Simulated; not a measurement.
# H_O (0) in a 56-atom cell of K2MoO4 (C2/m)

How does the lattice of K2MoO4 (C2/m) respond to H_O at charge 0, and which states lie at the filling edge? The model is a cell of 56 host atoms with 1 O taken out and 1 H put in.

Main program and level: unnamed code; plane-wave PAW DFT, PBEsol; relaxation and single points of a defect supercell.

### 1. The starting structure

The cell holds 56 atoms: 16 K, 8 Mo, 31 O and 1 H. Its edges and angles: a = 9.638 Å, b = 11.282 Å, c = 13.703 Å, α = 44.1°, β = 91.4°, γ = 81.4°. It derives from K2MoO4 (space group C2/m). Nearest the centre at fractional (0.347, 0.728, 0.414): H29 at 0.00 Å, Mo23 at 1.77 Å, K9 at 2.75 Å, K1 at 2.76 Å, O55 at 2.87 Å, K5 at 2.87 Å, O36 at 2.89 Å, O43 at 2.90 Å.

Known beforehand: the electronic dielectric constant, (2.71, 2.75, 2.72), and the static one, principal values (5.40, 6.49, 13.84), from a response run on this crystal (DFPT, PBEsol) at that run's own cell.

The cell's shortest repeat is 9.6 Å.

The run is spin-polarised, with the moment locked to 1 μB.

### 2. Relaxing the atoms, PBEsol

Each atom starts 0.05 Å or so off its site in a random direction. Forces are taken at one point at (¼, ¼, ¼). The electron count is odd, so at least one spin is unpaired; this run locks the moment at 1 μB.

Input file q0_M1.relax/input.yaml:

```yaml
crystal:
  lattice:
    - [-3.24276049, 6.0559037, 6.76040207]
    - [9.04886798, 0.0, 6.73828767]
    - [12.29162847, 6.0559037, -0.0221144]
  atoms:
    - { symbol: K, position: [0.13761593, 0.62723073, 0.36238407] }
    - { symbol: K, position: [0.13761593, 0.62723073, 0.86238407] }
    - { symbol: K, position: [0.63761593, 0.12723073, 0.36238407] }
    - { symbol: K, position: [0.63761593, 0.12723073, 0.86238407] }
    - { symbol: K, position: [0.36238407, 0.87276927, 0.13761593] }
    - { symbol: K, position: [0.36238407, 0.87276927, 0.63761593] }
    - { symbol: K, position: [0.86238407, 0.37276927, 0.13761593] }
    - { symbol: K, position: [0.86238407, 0.37276927, 0.63761593] }
    - { symbol: K, position: [0.20372179, 0.04731594, 0.29627821] }
    - { symbol: K, position: [0.20372179, 0.04731594, 0.79627821] }
    - { symbol: K, position: [0.70372179, 0.54731594, 0.29627821] }
    - { symbol: K, position: [0.70372179, 0.54731594, 0.79627821] }
    - { symbol: K, position: [0.29627821, 0.45268406, 0.20372179] }
    - { symbol: K, position: [0.29627821, 0.45268406, 0.70372179] }
    - { symbol: K, position: [0.79627821, 0.95268406, 0.20372179] }
    - { symbol: K, position: [0.79627821, 0.95268406, 0.70372179] }
    - { symbol: Mo, position: [0.47504714, 0.29941831, 0.02495286] }
    - { symbol: Mo, position: [0.47504714, 0.29941831, 0.52495286] }
    - { symbol: Mo, position: [0.97504714, 0.79941831, 0.02495286] }
    - { symbol: Mo, position: [0.97504714, 0.79941831, 0.52495286] }
    - { symbol: Mo, position: [0.02495286, 0.20058169, 0.47504714] }
    - { symbol: Mo, position: [0.02495286, 0.20058169, 0.97504714] }
    - { symbol: Mo, position: [0.52495286, 0.70058169, 0.47504714] }
    - { symbol: Mo, position: [0.52495286, 0.70058169, 0.97504714] }
    - { symbol: O, position: [0.41436176, 0.51096924, 0.34694589] }
    - { symbol: O, position: [0.41436176, 0.51096924, 0.84694589] }
    - { symbol: O, position: [0.91436176, 0.01096924, 0.34694589] }
    - { symbol: O, position: [0.91436176, 0.01096924, 0.84694589] }
    - { symbol: H, position: [0.34694589, 0.72772311, 0.41436176] }
    - { symbol: O, position: [0.34694589, 0.72772311, 0.91436176] }
    - { symbol: O, position: [0.84694589, 0.22772311, 0.41436176] }
    - { symbol: O, position: [0.84694589, 0.22772311, 0.91436176] }
    - { symbol: O, position: [0.08563824, 0.98903076, 0.15305411] }
    - { symbol: O, position: [0.08563824, 0.98903076, 0.65305411] }
    - { symbol: O, position: [0.58563824, 0.48903076, 0.15305411] }
    - { symbol: O, position: [0.58563824, 0.48903076, 0.65305411] }
    - { symbol: O, position: [0.15305411, 0.77227689, 0.08563824] }
    - { symbol: O, position: [0.15305411, 0.77227689, 0.58563824] }
    - { symbol: O, position: [0.65305411, 0.27227689, 0.08563824] }
    - { symbol: O, position: [0.65305411, 0.27227689, 0.58563824] }
    - { symbol: O, position: [0.13656592, 0.22467252, 0.36343408] }
    - { symbol: O, position: [0.13656592, 0.22467252, 0.86343408] }
    - { symbol: O, position: [0.63656592, 0.72467252, 0.36343408] }
    - { symbol: O, position: [0.63656592, 0.72467252, 0.86343408] }
    - { symbol: O, position: [0.36343408, 0.27532748, 0.13656592] }
    - { symbol: O, position: [0.36343408, 0.27532748, 0.63656592] }
    - { symbol: O, position: [0.86343408, 0.77532748, 0.13656592] }
    - { symbol: O, position: [0.86343408, 0.77532748, 0.63656592] }
    - { symbol: O, position: [0.47534799, 0.14239928, 0.02465201] }
    - { symbol: O, position: [0.47534799, 0.14239928, 0.52465201] }
    - { symbol: O, position: [0.97534799, 0.64239928, 0.02465201] }
    - { symbol: O, position: [0.97534799, 0.64239928, 0.52465201] }
    - { symbol: O, position: [0.02465201, 0.35760072, 0.47534799] }
    - { symbol: O, position: [0.02465201, 0.35760072, 0.97534799] }
    - { symbol: O, position: [0.52465201, 0.85760072, 0.47534799] }
    - { symbol: O, position: [0.52465201, 0.85760072, 0.97534799] }
  host:
    repeats: [1, 1, 1]
    atoms:
      - { symbol: K, position: [0.13761593, 0.62723073, 0.36238407] }
      - { symbol: K, position: [0.13761593, 0.62723073, 0.86238407] }
      # ... 54 more atoms of the perfect host
basis:
  ecutwfc: 420
  xc_grid: 2
hamiltonian:
  xc: pbesol
kpoints:
  mp_grid: { grid: [1, 1, 1], shift: [0.25, 0.25, 0.25] }
magnetization:
  spin_polarized: true
  initial_magnetization: 1
  spin_locking: { lock_magnetization: hard }
scf:
  occupations: { method: fixed }
  max_iter: 60
output:
  forces: true
  charged_corrections:
    epsilon: [2.71, 2.75, 2.72]
    static_epsilon: [[6.43, 0.0, -0.24], [0.0, 13.84, 0.0], [-0.24, 0.0, 5.46]]
    defect_position: [0.346946, 0.727723, 0.414362]
relax:
  f_tol: 0.02
  max_steps: 80
  random_displacement: { amplitude: 0.05, seed: 4031 }
checkpoint:
  write: "../q0_M1.relax.run"
  compress: false
  write_wavefunctions: true
  write_every: 100000
```

On the command line:

```console
$ dft run input.yaml --threads 4 --pin off --max-ram 7536MiB --backend cpu --events-out ev --progress --plain --runs-dir out
```

Numbers of over 12 decimals in the logs are rounded to 6 here.

Log:

```text
[... repeated set-up lines and file paths are left out, and long positions are rounded to six places ...]
Engine: dft, aarch64-unknown-linux-gnu
Pseudopotentials: kind: paw
Pseudopotential: K, paw, valence charge 9, recommended cutoff 420 eV (normal), K.paw
Pseudopotential: Mo, paw, valence charge 14, recommended cutoff 420 eV (normal), Mo.paw
Pseudopotential: O, paw, valence charge 6, recommended cutoff 420 eV (normal), O.paw
Pseudopotential: H, paw, valence charge 1, recommended cutoff 420 eV (normal), H.paw
Functional definition: PBEsol
  exchange = pbesol_x
  correlation = pbesol_c
Crystal: 56 atoms, lattice volume = 1005.578 Å³
Basis set: ecut = 420 eV, 19613 PW (Γ), exchange–correlation on 144×160×192 points (8 copies of the dense FFT grid, shifted against one another)
Bands: 278, of which v1, the nominal top of the filled ones, is band 222 counted from 1 (221 counted from 0)
Symmetry: 1 space group operations
k-points: 1
Non-local potential: K, projectors of the file, l = 0: 3, l = 1: 2, l = 2: 2
Non-local potential: Mo, projectors of the file, l = 0: 3, l = 1: 2, l = 2: 2, l = 3: 1
Non-local potential: O, projectors of the file, l = 0: 2, l = 1: 2, l = 2: 1
Non-local potential: H, projectors of the file, l = 0: 2, l = 1: 1
PAW form: soft (Blöchl's): semilocal exchange-correlation on the pseudo side does not see the compensation charge
PAW frozen core: K, regenerated for the run's functional, and the local potential with it (the file was generated under x = pbe(κ = 0.804, μ = 0.219515), c = pbe(β = 0.066725))
PAW frozen core: Mo, regenerated for the run's functional, and the local potential with it (the file was generated under x = pbe(κ = 0.804, μ = 0.219515), c = pbe(β = 0.066725))
PAW frozen core: O, regenerated for the run's functional, and the local potential with it (the file was generated under x = pbe(κ = 0.804, μ = 0.219515), c = pbe(β = 0.066725))
PAW one-centre angular grid: K, 110 points (default); XC on 64 Gauss nodes
PAW one-centre angular grid: Mo, 590 points (default); XC on 64 Gauss nodes
PAW one-centre angular grid: O, 110 points (default); XC on 64 Gauss nodes
PAW one-centre angular grid: H, 110 points (default); XC on 64 Gauss nodes
Initial density: superposition of atomic densities (chi_scale 0.1, normalization cell, long waves kept (reshape's long-wave potential 0.25 eV rms))
Starting moments: Σ|m| = 1 μB on 56 of 56 sites
Initial wavefunctions: pseudopotential atomic-orbital guess
Functional: x = pbesol(κ = 0.804, μ = 0.123457), c = pbesol(β = 0.046)
SCF iter   1: F=—  HF=-80931.453731 eV  |F-HF|=—  |Δ(HF+E_count)|=         —  Δρ=4.94e-2 (↑4.88e-2 ↓4.94e-2)  dr2=2.18e2  dr2_m=6.47e-2  M=1.000 μB ∫|m|=1.068 μB  β_m=0.30  ethr=3.10e-3  ⟨swp⟩=5.0  Hψ=1628  notcnv=0  defer=106
preconditioner: auto → Resta (q_TF=auto, 2.380 Å⁻¹)  ε∞=3.3  [insulator: Δε(μ)=0.217 eV  Ē_g=14.238 eV  n_scr=232 (ndim 8)  ℏωp=21.8 eV  f_vac=0.002  ε∞_Penn≈3.3]
spin=Collinear: Resta preconditioning applied to the charge; magnetization (m = ρ↑ − ρ↓) channel mixes plain (no charge-response kernel on spin).
SCF iter   2: F=—  HF=-80886.719473 eV  |F-HF|=—  |Δ(HF+E_count)|=    4.47e1  Δρ=2.52e-2 (↑2.51e-2 ↓2.52e-2)  dr2=4.72e1  dr2_m=1.38e-1  M=1.000 μB ∫|m|=1.069 μB  β_m=0.40  ethr=3.10e-3  ⟨swp⟩=4.0  Hψ=1054  notcnv=0  defer=107
SCF iter   3: F=—  HF=-80874.114448 eV  |F-HF|=—  |Δ(HF+E_count)|=    1.26e1  Δρ=1.22e-2 (↑1.22e-2 ↓1.04e-2)  dr2=5.82e0  dr2_m=1.39e-1  M=1.000 μB ∫|m|=1.051 μB  β_m=0.50  ethr=3.10e-3  ⟨swp⟩=4.0  Hψ=1447  notcnv=0  defer=109
SCF iter   4: F=—  HF=-80872.798820 eV  |F-HF|=—  |Δ(HF+E_count)|=    1.32e0  Δρ=7.94e-3 (↑7.94e-3 ↓6.24e-3)  dr2=2.26e0  dr2_m=4.41e-2  M=1.000 μB ∫|m|=1.078 μB  β_m=0.51  ethr=1.31e-3  ⟨swp⟩=3.5  Hψ=943  notcnv=0  defer=108
SCF iter   5: F=—  HF=-80872.543941 eV  |F-HF|=—  |Δ(HF+E_count)|=   2.55e-1  Δρ=5.27e-3 (↑5.27e-3 ↓3.74e-3)  dr2=8.00e-1  dr2_m=2.88e-2  M=1.000 μB ∫|m|=1.073 μB  β_m=0.51  ethr=5.10e-4  ⟨swp⟩=4.0  Hψ=878  notcnv=0  defer=111
SCF iter   6: F=—  HF=-80872.481726 eV  |F-HF|=—  |Δ(HF+E_count)|=   6.22e-2  Δρ=1.59e-3 (↑1.59e-3 ↓1.49e-3)  dr2=1.01e-1  dr2_m=1.92e-3  M=1.000 μB ∫|m|=1.076 μB  β_m=0.55  ethr=1.81e-4  ⟨swp⟩=5.0  Hψ=923  notcnv=0  defer=109
SCF iter   7: F=—  HF=-80872.498643 eV  |F-HF|=—  |Δ(HF+E_count)|=   1.69e-2  Δρ=1.25e-3 (↑1.25e-3 ↓8.16e-4)  dr2=3.82e-2  dr2_m=1.85e-3  M=1.000 μB ∫|m|=1.080 μB  β_m=0.52  ethr=2.28e-5  ⟨swp⟩=5.0  Hψ=924  notcnv=0  defer=109
SCF iter   8: F=—  HF=-80872.504460 eV  |F-HF|=—  |Δ(HF+E_count)|=   5.82e-3  Δρ=3.14e-4 (↑3.14e-4 ↓2.70e-4)  dr2=2.63e-3  dr2_m=1.07e-4  M=1.000 μB ∫|m|=1.081 μB  β_m=0.63  ethr=8.62e-6  ⟨swp⟩=5.0  Hψ=846  notcnv=0  defer=109
SCF iter   9: F=—  HF=-80872.508066 eV  |F-HF|=—  |Δ(HF+E_count)|=   3.61e-3  Δρ=1.81e-4 (↑1.81e-4 ↓1.44e-4)  dr2=9.78e-4  dr2_m=4.40e-5  M=1.000 μB ∫|m|=1.082 μB  β_m=0.67  ethr=5.94e-7  ⟨swp⟩=2.0  Hψ=918  notcnv=0  defer=109
SCF iter  10: F=—  HF=-80872.508604 eV  |F-HF|=—  |Δ(HF+E_count)|=   5.38e-4  Δρ=1.23e-4 (↑1.23e-4 ↓1.06e-4)  dr2=5.35e-4  dr2_m=6.65e-6  M=1.000 μB ∫|m|=1.082 μB  β_m=0.57  ethr=2.21e-7  ⟨swp⟩=3.0  Hψ=821  notcnv=0  defer=109
SCF iter  11: F=—  HF=-80872.508634 eV  |F-HF|=—  |Δ(HF+E_count)|=   3.00e-5  Δρ=5.77e-5 (↑5.77e-5 ↓3.61e-5)  dr2=8.23e-5  dr2_m=5.35e-6  M=1.000 μB ∫|m|=1.082 μB  β_m=0.56  ethr=1.21e-7  ⟨swp⟩=3.0  Hψ=778  notcnv=0  defer=109
SCF iter  12: F=—  HF=-80872.508664 eV  |F-HF|=—  |Δ(HF+E_count)|=   2.99e-5  Δρ=2.86e-5 (↑2.86e-5 ↓1.43e-5)  dr2=1.16e-5  dr2_m=1.74e-6  M=1.000 μB ∫|m|=1.082 μB  β_m=0.77  ethr=1.86e-8  ⟨swp⟩=2.0  Hψ=811  notcnv=0  defer=109
SCF iter  13: F=—  HF=-80872.508672 eV  |F-HF|=—  |Δ(HF+E_count)|=   8.74e-6  Δρ=1.08e-5 (↑1.08e-5 ↓7.24e-6)  dr2=2.50e-6  dr2_m=1.90e-7  M=1.000 μB ∫|m|=1.082 μB  β_m=0.81  ethr=2.26e-9  ⟨swp⟩=4.0  Hψ=1440  notcnv=0
SCF iter  14: F=—  HF=-80872.508673 eV  |F-HF|=—  |Δ(HF+E_count)|=   5.57e-7  Δρ=1.02e-5 (↑1.02e-5 ↓7.74e-6)  dr2=3.07e-6  dr2_m=1.08e-7  M=1.000 μB ∫|m|=1.082 μB  β_m=0.66  ethr=5.63e-10  ⟨swp⟩=3.0  Hψ=1294  notcnv=0
SCF iter  15: F=-80872.508673 eV  HF=-80872.508672 eV  |F-HF|=3.80e-8  |Δ(HF+E_count)|=   3.66e-7  Δρ=1.89e-6 (↑1.84e-6 ↓1.89e-6)  dr2=1.47e-7  dr2_m=3.04e-9  M=1.000 μB ∫|m|=1.082 μB  ethr=5.63e-10  ⟨swp⟩=3.0  Hψ=1237  notcnv=0
SCF 1 converged in 15 iterations: F = -80872.508673 eV  dr2 = 1.47e-7
  greatest PAW one-centre occupation: 0.999 electrons in one spin orbital (limit 2), on the Mo atom at site 16 (counted from 0), in its partial waves of l = 0
[...]
relax step   5: F+E_penalty+E_count = -80873.80773664 eV  Δ(F+E_penalty+E_count) = -2.709e-2 eV  max|allowed force component| = 6.027e-1 eV/Å  Δτ_max = 0.0919 Å  (8 SCF iters, dr2 threshold 6.20e-5 eV, accepted)
relax step   6: F+E_penalty+E_count = -80873.82510514 eV  Δ(F+E_penalty+E_count) = -1.737e-2 eV  max|allowed force component| = 5.208e-1 eV/Å  Δτ_max = 0.0895 Å  (7 SCF iters, dr2 threshold 1.00e-4 eV, accepted)
relax step   7: F+E_penalty+E_count = -80873.83684585 eV  Δ(F+E_penalty+E_count) = -1.174e-2 eV  max|allowed force component| = 2.241e-1 eV/Å  Δτ_max = 0.0281 Å  (6 SCF iters, dr2 threshold 1.00e-4 eV, accepted)
relax step   8: F+E_penalty+E_count = -80873.84203440 eV  Δ(F+E_penalty+E_count) = -5.189e-3 eV  max|allowed force component| = 3.907e-2 eV/Å  Δτ_max = 0.0279 Å  (7 SCF iters, dr2 threshold 9.30e-6 eV, accepted)
relax step   9: F+E_penalty+E_count = -80873.83933007 eV  Δ(F+E_penalty+E_count) = +2.704e-3 eV  max|allowed force component| = 1.523e-1 eV/Å  Δτ_max = 0.0707 Å  (10 SCF iters, rejected (line search))
relax step  10: F+E_penalty+E_count = -80873.84405611 eV  Δ(F+E_penalty+E_count) = -2.022e-3 eV  max|allowed force component| = 3.355e-2 eV/Å  Δτ_max = 0.0345 Å  (9 SCF iters, accepted)
SCF iter   1: F=—  HF=-80873.844885 eV  |F-HF|=—  |Δ(HF+E_count)|=         —  Δρ=3.39e-4 (↑3.39e-4 ↓3.31e-4)  dr2=3.15e-3  dr2_m=1.23e-4  M=1.000 μB ∫|m|=1.067 μB  β_m=0.30  ethr=1.36e-5  ⟨swp⟩=5.0  Hψ=1074  notcnv=0  defer=109
SCF iter   2: F=—  HF=-80873.844509 eV  |F-HF|=—  |Δ(HF+E_count)|=   3.76e-4  Δρ=2.36e-4 (↑2.36e-4 ↓2.32e-4)  dr2=1.43e-3  dr2_m=6.51e-5  M=1.000 μB ∫|m|=1.066 μB  β_m=0.59  ethr=7.11e-7  ⟨swp⟩=1.5  Hψ=593  notcnv=0  defer=108
SCF iter   3: F=—  HF=-80873.844281 eV  |F-HF|=—  |Δ(HF+E_count)|=   2.27e-4  Δρ=1.08e-4 (↑1.08e-4 ↓1.02e-4)  dr2=4.59e-4  dr2_m=5.14e-6  M=1.000 μB ∫|m|=1.066 μB  β_m=0.51  ethr=3.23e-7  ⟨swp⟩=2.0  Hψ=868  notcnv=0  defer=94
SCF iter   4: F=—  HF=-80873.844216 eV  |F-HF|=—  |Δ(HF+E_count)|=   6.58e-5  Δρ=2.48e-5 (↑2.36e-5 ↓2.48e-5)  dr2=2.12e-5  dr2_m=4.83e-7  M=1.000 μB ∫|m|=1.066 μB  β_m=0.62  ethr=1.04e-7  ⟨swp⟩=2.0  Hψ=795  notcnv=0  defer=94
SCF iter   5: F=—  HF=-80873.844418 eV  |F-HF|=—  |Δ(HF+E_count)|=   2.02e-4  Δρ=1.18e-5 (↑1.18e-5 ↓8.95e-6)  dr2=4.43e-6  dr2_m=1.02e-7  M=1.000 μB ∫|m|=1.066 μB  β_m=0.64  ethr=4.78e-9  ⟨swp⟩=2.0  Hψ=869  notcnv=0  defer=94
SCF iter   6: F=—  HF=-80873.844419 eV  |F-HF|=—  |Δ(HF+E_count)|=   7.88e-7  Δρ=7.24e-6 (↑6.57e-6 ↓7.24e-6)  dr2=2.00e-6  dr2_m=1.05e-8  M=1.000 μB ∫|m|=1.066 μB  β_m=0.60  ethr=9.99e-10  ⟨swp⟩=2.0  Hψ=795  notcnv=0  defer=94
SCF iter   7: F=—  HF=-80873.844419 eV  |F-HF|=—  |Δ(HF+E_count)|=   1.25e-7  Δρ=1.86e-6 (↑1.86e-6 ↓1.77e-6)  dr2=1.48e-7  dr2_m=3.11e-9  M=1.000 μB ∫|m|=1.066 μB  β_m=0.69  ethr=4.52e-10  ⟨swp⟩=2.0  Hψ=792  notcnv=0  defer=94
iter 8 did not close the SCF: its close was put off for a magnetic moment that had not settled (scf_convergence_deferred on its scf_iter line)
SCF iter   8: F=-80873.844419 eV  HF=-80873.844419 eV  |F-HF|=4.81e-8  |Δ(HF+E_count)|=   1.32e-7  Δρ=1.45e-6 (↑1.45e-6 ↓1.37e-6)  dr2=8.52e-8  dr2_m=7.90e-10  M=1.000 μB ∫|m|=1.066 μB  β_m=0.57  ethr=2.26e-11  ⟨swp⟩=3.0  Hψ=1436  notcnv=0
SCF iter   9: F=-80873.844419 eV  HF=-80873.844419 eV  |F-HF|=7.07e-9  |Δ(HF+E_count)|=    0.00e0  Δρ=4.22e-7 (↑4.22e-7 ↓3.87e-7)  dr2=6.62e-9  dr2_m=1.41e-10  M=1.000 μB ∫|m|=1.066 μB  ethr=1.92e-11  ⟨swp⟩=2.0  Hψ=1362  notcnv=0
SCF 11 converged in 9 iterations: F = -80873.844419 eV  dr2 = 6.62e-9
relax step  11: F+E_penalty+E_count = -80873.84441899 eV  Δ(F+E_penalty+E_count) = -3.629e-4 eV  max|allowed force component| = 1.868e-2 eV/Å  Δτ_max = 0.0227 Å  (9 SCF iters, accepted)
NSCF: frozen V_eff on 1 k-points
the band table was solved once a step of the walk had ended and its energy, with any forces and stress, was formed, with the checks that follow a solve (2380 applications of the Hamiltonian). They found nothing against the state; [...]
SCF converged after 9 iterations
Stability checked in part: among states of this total moment the steps that led to this state did not find it unstable. No probe was made; neither looks for a lower state of another moment (fixed_total_moment; see scf.lower_state_search)
Magnetization: 1.0000 μB (222.0000 up, 221.0000 down)
Absolute magnetization: 1.0704 μB (∫|ρ↑−ρ↓|, with the PAW one-centre terms)
Spin contamination: 0.0020 ħ² per cell (⟨S²⟩ above its minimum at these occupations)
Per-site moments (μB) at R_I (Å): [(-1.551847778262261e-5, 1.091488), (9.337036779538415e-6, 1.104855), (0.000176264, 1.117138), [... 53 left out ...]
Free energy (F): -80873.844419 eV
Harris-Foulkes:  -80873.844419 eV  (|F-HF|=7.07e-9)
Internal energy: -80873.844419 eV  (E = F + TS)
E sigma→0 (E₀):  -80873.844419 eV
Fermi energy:    6.921347 (↑ 6.921347, ↓ 3.563088) eV
--- Per-component energies (eV) ---
  E_band       = -4236.091133
  E_kinetic    = 12983.655047
  E_local      = -36050.425373  (includes V_loc(G=0)·N_el)
  E_nonlocal   = 2858.615964
  E_hartree    = 13014.107046
  E_xc         = -5847.725125
  E_vxc        = -7334.566400  (∫ρ·V_xc dr)
  E_paw        = -42048.097917  (= ΣΔE_a)
  E_vpaw       = -2721.658598  (= ΣTr[D̂ρ^β])
  E_aug_tail   = 0.074930  (compensation charges beyond the density's cutoff)
  E_ewald      = -25788.543474
  E_core_change = 4.494482  (= ΣΔE_core)
  E_smearing   = -0.000000  (= −TS)
  E_closure    = 0.000000  (closes the sum)
  Σ components = -80873.844419   (vs F -80873.844419, Δ=0.00e0)
--- Forces (eV/Å), atoms counted from 1 ---
  atom   1  K      0.00328366     0.00485414     0.00373119
  atom   2  K     -0.00032813     0.00073504     0.00084147
  [... 2 atoms left out ...]
  atom   5  K     -0.00225238    -0.00080500    -0.00062041
  [... 3 atoms left out ...]
  atom   9  K     -0.00124133     0.00081478    -0.00384440
  [... 4 atoms left out ...]
  atom  14  K      0.00041351    -0.00478165    -0.00349597
  [... 8 atoms left out ...]
  atom  23  Mo    -0.01207567     0.01867814    -0.00776884
  [... 5 atoms left out ...]
  atom  29  H      0.00452840    -0.00411108    -0.00299884
  [... 3 atoms left out ...]
  atom  33  O     -0.00172696    -0.00464349    -0.00350282
  [... 2 atoms left out ...]
  atom  36  O     -0.00006118    -0.00470919     0.00533677
  [... 6 atoms left out ...]
  atom  43  O      0.00877188     0.00258003     0.00433336
  [... 11 atoms left out ...]
  atom  55  O     -0.00190718    -0.00831159     0.00236319
  [... 1 atom left out ...]
  max |Σ_I F_I| component: 1.53e-5 eV/Å
--- Band table (eV) ---
  k-point 0 ↑: bands = ["-56.7049", "-56.6919", "-56.6854", "-56.6839", [... 270 left out ...] "11.9065", "11.9790", "12.0056", "12.0291"]
  k-point 0 ↓: bands = ["-56.7048", "-56.6918", "-56.6848", "-56.6828", [... 270 left out ...] "11.9169", "11.9886", "12.0156", "12.0410"]
--- Relaxed structure (11 steps of the walk, 10 accepted, 0 SCFs on fresh bases) ---
  F+E_penalty+E_count = -80873.84441899 eV   max|allowed force component| = 1.868e-2 eV/Å
  atoms:
    - { symbol: K, position: [0.128468, 0.625957, 0.357490] }
    - { symbol: K, position: [0.136946, 0.625808, 0.861902] }
    [... 2 atoms left out ...]
    - { symbol: K, position: [0.368670, 0.876090, 0.130819] }
    [... 3 atoms left out ...]
    - { symbol: K, position: [0.205494, 0.054846, 0.296269] }
    [... 4 atoms left out ...]
    - { symbol: K, position: [0.312202, 0.442331, 0.715527] }
    [... 8 atoms left out ...]
    - { symbol: Mo, position: [0.532783, 0.707438, 0.471851] }
    [... 5 atoms left out ...]
    - { symbol: H, position: [0.359143, 0.758163, 0.391959] }
    [... 3 atoms left out ...]
    - { symbol: O, position: [0.100560, 0.980929, 0.160776] }
    [... 2 atoms left out ...]
    - { symbol: O, position: [0.596908, 0.491979, 0.653794] }
    [... 6 atoms left out ...]
    - { symbol: O, position: [0.625837, 0.725035, 0.352914] }
    [... 11 atoms left out ...]
    - { symbol: O, position: [0.501506, 0.865115, 0.474157] }
    [... 1 atom left out ...]
```

Run time: 5.1 min. Hardware: 4 threads of Arm Neoverse V2, shared host; peak memory 3.2 GiB.

Relaxation path:

```csv
step,energy less that of the first step (eV),largest force component (eV/Å)
1,0.0000,3.7862
2,-1.0026,0.9694
3,-1.2176,0.7875
4,-1.2720,0.4427
5,-1.2991,0.6027
6,-1.3164,0.5208
7,-1.3282,0.2241
8,-1.3334,0.0391
9,-1.3307,0.1523
10,-1.3354,0.0335
11,-1.3357,0.0187
```

Relaxation step 9 was tried and not accepted.

The atoms that moved most (Å, from the sites as typed, ahead of the random displacement, the mean shift of all atoms taken out):

```csv
atom,dx,dy,dz,length
H29,-0.038,-0.062,0.287,0.296
O55,0.130,-0.147,-0.107,0.224
K14,0.002,0.168,0.037,0.172
O43,-0.089,-0.129,-0.071,0.172
O52,-0.050,-0.142,-0.010,0.151
O33,-0.025,0.137,0.045,0.147
O32,0.000,0.128,-0.060,0.141
O38,-0.121,0.000,-0.052,0.131
```

The largest force component ends at 0.0187 eV/Å, within the tolerance of 0.02 eV/Å. The energy fell by 1.34 eV, counted from the randomly displaced start.

Neighbours of H29 at the end:

```csv
atom,distance (Å)
Mo23,1.746
O55,2.641
O43,2.665
K9,2.689
K5,2.792
O33,2.976
O36,3.032
K1,3.056
```

[end of part 1 of 2]

[Logs are printed without paths, hosts, clocks, repeated set-up lines and the standing remarks that a program may print on its own settings, such as how far it seeks lower states.]

[Hosts, paths, dates, database ids (printed as entryN), source tags and the programs' standing remarks are cut or masked in the printed files.]

[A defect's name tells the site on which it was built; relaxed atoms can leave that site.]

[For some hosts the program warned that the k-mesh of the response run may be too coarse for force constants and the static dielectric constant; such warnings are not shown here.]
